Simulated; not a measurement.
# AlN (F-43m): V_N, q = +1, part 2 of 2

How does the lattice of AlN (F-43m) respond to V_N at charge +1, and which states lie at the filling edge? The model is a cell of 54 host atoms with 1 N taken out.

Plane-wave PAW DFT, r2SCAN; relaxation and single points of a defect supercell at fixed charge in a uniform background.

So far: Starting point; Geometry, r2SCAN.

## Step 3: Single point on the relaxed structure

Level of this step: plane-wave PAW DFT, r2SCAN; single point of a charged defect supercell on the structure relaxed with r2SCAN; PAW set soft_1.

The relaxed structure is kept and the sampling changed to a 2×2×2 shifted mesh. This run also reports how far each state near the gap is spread.

The sampling is now a 2×2×2 shifted mesh.

The input, qp1.point/input.yaml:

```yaml
crystal:
  checkpoint: "../qp1.relax.run"
  host: checkpoint
total_charge: 1
basis:
  ecutwfc: 500
  xc_grid: 2
hamiltonian:
  xc: r2scan
  pseudopotentials: { kind: paw, paw: { folder: soft_1 } }
kpoints:
  mp_grid: { grid: [2, 2, 2], shift: [0.5, 0.5, 0.5] }
scf:
  occupations: { method: fermi_dirac, width: 0.01 }
  max_iter: 80
output:
  forces: true
  eigenvalues: true
  charged_corrections:
    epsilon: 4.64
    static_epsilon: 8.51
    defect_position: [0.416667, 0.416667, 0.416667]
  eigenstates: { localisation: true }
  populations: true
  band_densities: [{ bands: [v1, v1] }, { bands: [c1, c1] }]
  write_density: true
  write_potential: true
  volumetric_format: npy
checkpoint:
  read: "../qp1.relax.run"
  write: "../qp1.point.run"
  compress: false
  write_wavefunctions: false
  write_every: 100000
```

Command:

```console
$ dft run input.yaml --threads 4 --pin off --max-ram 7536MiB --backend cpu --events-out ev --progress --plain --runs-dir out
```

Numbers of over 12 decimals in the logs are rounded to 6 here.

Log:

```text
[...]
crystal.checkpoint: the structure is that of <dir>, a `relax` run, at its step 6: its result, under r2scan at a charge of 1 e; 53 atoms read, 0 with a starting moment; crystal.structure_sha256 for this input is
[...]
Crystal: 53 atoms, lattice volume = 588.824 Å³
Basis set: ecut = 500 eV, 15065 PW (Γ), exchange–correlation on 144×144×144 points (8 copies of the dense FFT grid, shifted against one another)
Bands: 158, of which v1, the nominal top of the filled ones, is band 105 counted from 1 (104 counted from 0)
Symmetry: 1 space group operations
[...]
k-points: 4 of 8 (time reversal used)
[...]
SCF iter   7: F=-24685.931272 eV  HF=-24685.931272 eV  |F-HF|=2.59e-8  |Δ(HF+E_count)|=   6.44e-8  Δρ=2.89e-6  dr2=4.94e-8  dr2_τ=6.37e-9  ethr=4.76e-11  ⟨swp⟩=15.0  Hψ=4009  notcnv=0
SCF 1 converged in 7 iterations: F = -24685.931272 eV  dr2 = 4.94e-8
[...]
SCF converged after 7 iterations
Free energy (F): -24685.931272 eV
[...]
Internal energy: -24685.931272 eV  (E = F + TS)
E sigma→0 (E₀):  -24685.931272 eV
Fermi energy:    8.606491 eV
[...]
--- Forces (eV/Å), atoms counted from 1 ---
  atom   1  Al     0.03227864     0.03337621     0.03787739
  atom   2  N     -0.03161716    -0.03159573    -0.03503385
  [... 9 atoms left out ...]
  atom  12  N     -0.03795395     0.03566399    -0.02539760
  [... 9 atoms left out ...]
  atom  22  N     -0.02984968    -0.00946059    -0.03477058
  [... 1 atom left out ...]
  atom  24  N      0.03410550    -0.04148415    -0.02240322
  [... 2 atoms left out ...]
  atom  27  Al     0.05371526     0.05508243     0.05657088
  atom  28  Al    -0.02308146    -0.02444546     0.00518545
  [... 3 atoms left out ...]
  atom  32  Al    -0.02461190     0.00343991    -0.02307391
  [... 6 atoms left out ...]
  atom  39  N     -0.02078740    -0.03860550     0.03183901
  [... 3 atoms left out ...]
  atom  43  N     -0.01931613     0.03514490    -0.04205388
  atom  44  Al     0.00244607    -0.02345383    -0.02273117
  atom  45  N     -0.01380935    -0.04754819    -0.05071589
  [... 8 atoms left out ...]
  max |Σ_I F_I| component: 1.07e-2 eV/Å
--- Charged-cell corrections in eV (Makov–Payne, q = +1.000 e, ε = 4.640 of the electrons, 8.510 with the ions) ---
[...]
E_corr1          = +0.534706  (monopole, q²α_M/2εL)
  F Makov-Payne    = n/a  (the rows are of the electrons' constant alone; dft place-levels tells what screens the charge)
[...]
--- Band table (eV) ---
[...]
[... further k-points left out ...]
--- Löwdin populations: 53 sites ---
  site symbol       q [e]
     0     Al      1.8945
     1      N      6.0211
  [... 9 atoms left out ...]
    11      N      6.0149
  [... 9 atoms left out ...]
    21      N      6.0164
  [... 1 atom left out ...]
    23      N      6.0149
  [... 2 atoms left out ...]
    26     Al      2.0615
    27     Al      2.0700
  [... 3 atoms left out ...]
    31     Al      2.0700
  [... 6 atoms left out ...]
    38      N      6.0149
  [... 3 atoms left out ...]
    42      N      6.0149
    43     Al      2.0702
    44      N      6.0160
  [... 8 atoms left out ...]
  spilling = 0.007863 (of n_electrons = 210.000000)
--- Band densities, each state counted as filled ---
  window                                       electrons  max residual (eV)  cut levels
  bands: [v1, v1]                               2.000000             3.2e-9           0
  bands: [c1, c1]                               2.000000             2.8e-4           0
```

Elapsed: 45 s, on 4 threads of Arm Neoverse V1, shared host; peak memory 2.5 GiB; 2.9 min of CPU time.

In the SCF lines HF is the Harris–Foulkes energy and dr2 the Hartree energy of the density residual, in eV; the loop may stop once dr2 is under the threshold and the program's other checks hold. Hψ counts applications of the Hamiltonian.

Under r2SCAN at a 2×2×2 shifted mesh the largest force component on this structure is 0.07 eV/Å.

States next to the filling edge at the first k-point, on the run's own zero (eigenstates.tsv). The participation number counts the atoms that a state is spread over, of 53; bands count from 0.

```tsv
spin	band	energy (eV)	occupation	participation	largest share on	share
both	99	5.734	2.00	31.2	N37	0.04
both	100	5.803	2.00	31.1	N18	0.05
both	101	5.804	2.00	31.1	N49	0.06
both	102	6.034	2.00	26.5	N6	0.06
both	103	6.035	2.00	26.5	N51	0.06
both	104	6.619	2.00	11.4	Al28	0.14
both	105	10.492	0.00	15.0	Al27	0.19
both	106	10.963	0.00	13.6	Al32	0.18
both	107	10.963	0.00	13.6	Al44	0.17
both	108	11.043	0.00	48.3	Al27	0.03
both	109	11.193	0.00	46.8	Al32	0.05
```

Under r2SCAN at the first k-point of a 2×2×2 shifted mesh, the highest filled state is spread over 11 of 53 atoms, and the lowest empty one, 3.87 eV above it, is spread over 15 of 53 atoms.

Löwdin populations of the atoms near the centre, and their excess over far atoms of the same element, which can also hold differences between inequivalent host sites (the log counts sites from 0):

```tsv
atom	distance from the centre (Å)	electrons	excess
Al44	2.01	2.070	0.173
Al28	2.01	2.070	0.173
Al32	2.01	2.070	0.173
Al27	2.02	2.061	0.164
N39	3.13	6.015	-0.008
N24	3.13	6.015	-0.008
N22	3.13	6.016	-0.006
N43	3.13	6.015	-0.008
```

Smooth density of the highest filled band in the ac plane at fractional y = 0.417, through the centre, with atoms of N within 0.45 Å of it.

Ten steps, logarithmic in the rise over the least value, from '_' (0.00 Å⁻³) to '@' (0.12 Å⁻³), each cell a mean:
```
______________..::--==++==--__________..--++++==--..
::..__________..::--------::..__________..::--------
==--..________..--====--::..________________..::--==
****--__________::++**++--..________....______..--++
##%%**............++%%%%++::..____..::--::______::==
++%%##**==::::::--++##%%**--..____..------::____..::
..::%%@@##==::::--**%%%%==..______..::----::..______
__::++##**==......--++##**--..______....::..________
....::----::--======--------::..____________________
........__::++######**==::__......__________________
__....__..--**%%%%@@%%##++--__..::..____..______..__
..::--::..==**%%@@@@@@@@##**--..::--::::--::....::--
**==**++::--**%%@@@@@@@@@@##**--::++**==**++--::--++
##%%%%@@**::++%%@@@@@@@@@@@@##++::**@@%%@@##++----++
**##**%%##--==##@@@@@@@@@@@@@@##====##%%**##**==--==
==++==--++==::++%%@@@@@@@@@@@@%%++::==++--==++==----
::::::..::--::::++##%%%%%%%%%%%%++::::--::__::::::..
__________..::..::==**########**==::..::::__________
____________..::--::::====++++==::::----::..________
......________..--++++--..::::..::++**++::..________
..::::..________::**%%%%++..____--**%%%%--__________
::------..____..::==##%%**--....::++%%%%++==::______
..----::..____..--**%%%%==::::....::--++@@##++--..__
__..::....____..--++**##**::____..____--####**==::__
```
Columns run along a (9.4 Å), rows up along c (9.4 Å). Atoms in or near the plane, at fractional coordinates: N at (0.08, 0.08), N at (0.08, 0.42), N at (0.08, 0.75), N at (0.42, 0.08), N at (0.42, 0.75), N at (0.75, 0.08), N at (0.75, 0.42), N at (0.75, 0.75).

Smooth density of the lowest empty band in the ac plane at fractional y = 0.417, through the centre, with atoms of N within 0.45 Å of it.

Ten steps, logarithmic in the rise over the least value, from '0' (0.000 Å⁻³) to '9' (0.051 Å⁻³), each cell a mean:
```
31000124555542212212345655
43101123555543222211245666
53101112455543221111134566
53210001245543310121013445
44442001356643210034201233
33775111478752211134420122
25896233369973111134432111
23665256545774211122211221
11111467875322111111000122
10023578998653211111111121
11124678999876421112222221
24424677888887642442333332
46763577766778753675544444
67995478864478874599765555
56697378986468987479665555
54456358998778998546644555
43222236899878898642322344
33100124678877887642001233
11100002345666666431000112
00100001355345542244200110
12321001379842321588520001
23431011258973111589631110
02331123357764100255443321
10120124455642211123345543
```
Columns run along a (9.4 Å), rows up along c (9.4 Å). Atoms in or near the plane, at fractional coordinates: N at (0.08, 0.08), N at (0.08, 0.42), N at (0.08, 0.75), N at (0.42, 0.08), N at (0.42, 0.75), N at (0.75, 0.08), N at (0.75, 0.42), N at (0.75, 0.75).

Electrostatic potential energy in the ac plane at fractional y = 0.417, through the centre, with atoms of N within 0.45 Å of it. With pseudopotentials it is smooth inside the atoms' cores, unlike the true potential.

Values in eV, 13 rows by 16 columns, each cell a mean:
```
 -7   5   9   6  -6  -9   1   9   8  -2  -8  -4   8   9   2  -8
  0   6  10  10   7   1   3   9  11   9   3   1   8  11  10   5
-16 -23   3   9   9  -4 -27  -5  10   9   5 -25 -15   8   9   9
 -6 -33 -19   2  -3  -1 -26 -30   2  -1   1 -16 -34  -5   1  -1
 -5   4   5   4  -8  -8   2   4   6  -5  -8  -2   4   6  -1  -9
 -3   5  10  10   4  -2   3   9  10   6  -2  -1   8  11   8   0
 -8  -9   9  10  10  10  10  10  10  10   6 -13  -2  10  10   9
-13 -38 -15   6   4   8  11  11   8   4   4 -26 -36  -2   4   4
 -3  -5  -4   1  -8  -4   7  11   7  -5  -8  -2  -8   1  -2  -8
 -7   5  10   7  -3  -8   2   9  10   3  -7  -5   7  10   5  -5
 -1   2  10  10   9   2  -1   9  11  10   6  -3   5  10  10   8
-18 -35  -5   8   7  -4 -36 -18   8   7   5 -30 -29   4   7   8
 -2 -19 -14   2  -6  -2 -13 -22   2  -5  -4  -6 -23  -4  -2  -6
```
Columns run along a (9.4 Å; values clipped at the 3rd and 97th percentile), rows up along c (9.4 Å). Atoms in or near the plane, at fractional coordinates: N at (0.08, 0.08), N at (0.08, 0.42), N at (0.08, 0.75), N at (0.42, 0.08), N at (0.42, 0.75), N at (0.75, 0.08), N at (0.75, 0.42), N at (0.75, 0.75).

From the caveats of place-levels on the r2SCAN run of this state at a 2×2×2 shifted mesh, each cut to its opening words:

- charge +1: it parts from the run at its places by a charge that spreads by about 1.8 Å along one vector (1.3 Å or more is wide), by its potential at epsilon 4.64, taken [...]
- charge +1: its alignment with the host at atomic sites is doubtful: the mean over the far sites moves by -0.1249 eV from their farther parts to their nearer, more than [...]

## Step 4: Outcome

| Quantity | Value |
| --- | --- |
| charge | +1 |
| total moment | none, the run has no spin polarisation |
| energy gained in the first finished relaxation of this state as set up | 1.66 eV, from the randomly displaced start |
| largest displacement from the ideal sites | 0.10 Å |
| atoms nearest to the centre | Al 2.01, Al 2.01, Al 2.01, Al 2.02, N 3.13, N 3.13, N 3.13, N 3.13, N 3.13, N 3.14, N 3.14, N 3.14, N 3.14, N 3.14 Å |
| highest filled state at the first k-point | spread over 11 of 53 atoms |
| lowest empty state at the first k-point | 3.87 eV above it, spread over 15 of 53 atoms |

What this shows: At charge +1 the cell relaxes by 1.66 eV from its start (a figure that depends in part on that start) in its first finished relaxation; after the last one (r2SCAN) atoms stand up to 0.10 Å from the ideal sites; at the first k-point the highest filled state is spread over 11 of 53 atoms and the lowest empty one lies 3.87 eV above it. place-levels (r2SCAN) holds charge +1 at 0 μB, and puts (+2/+1) at 0.58 eV and (+1/0) at 3.55 eV above the valence top, with a gap of 3.88 eV. The energy fell by 1.663 eV from the randomly displaced start; against the sites as typed, Al27 ends farthest off, by 0.10 Å, once the mean shift is taken out. Against a neutral run at the same places, place-levels reads the difference in charge as wide (1.84 Å where it is widest against the cell, wide from 1.33 Å); the carrier so read can be that of either run. Limits: r2SCAN makes the gap too small and tends to spread out bound carriers.

[Logs are printed without paths, hosts, clocks, repeated set-up lines and the standing remarks that a program may print on its own settings, such as how far it seeks lower states.]

[Hosts, paths, dates, database ids (printed as entryN), source tags and the programs' standing remarks are cut or masked in the printed files.]

[A defect's name tells the site on which it was built; relaxed atoms can leave that site.]

[For some hosts the program warned that the k-mesh of the response run may be too coarse for force constants and the static dielectric constant; such warnings are not shown here.]
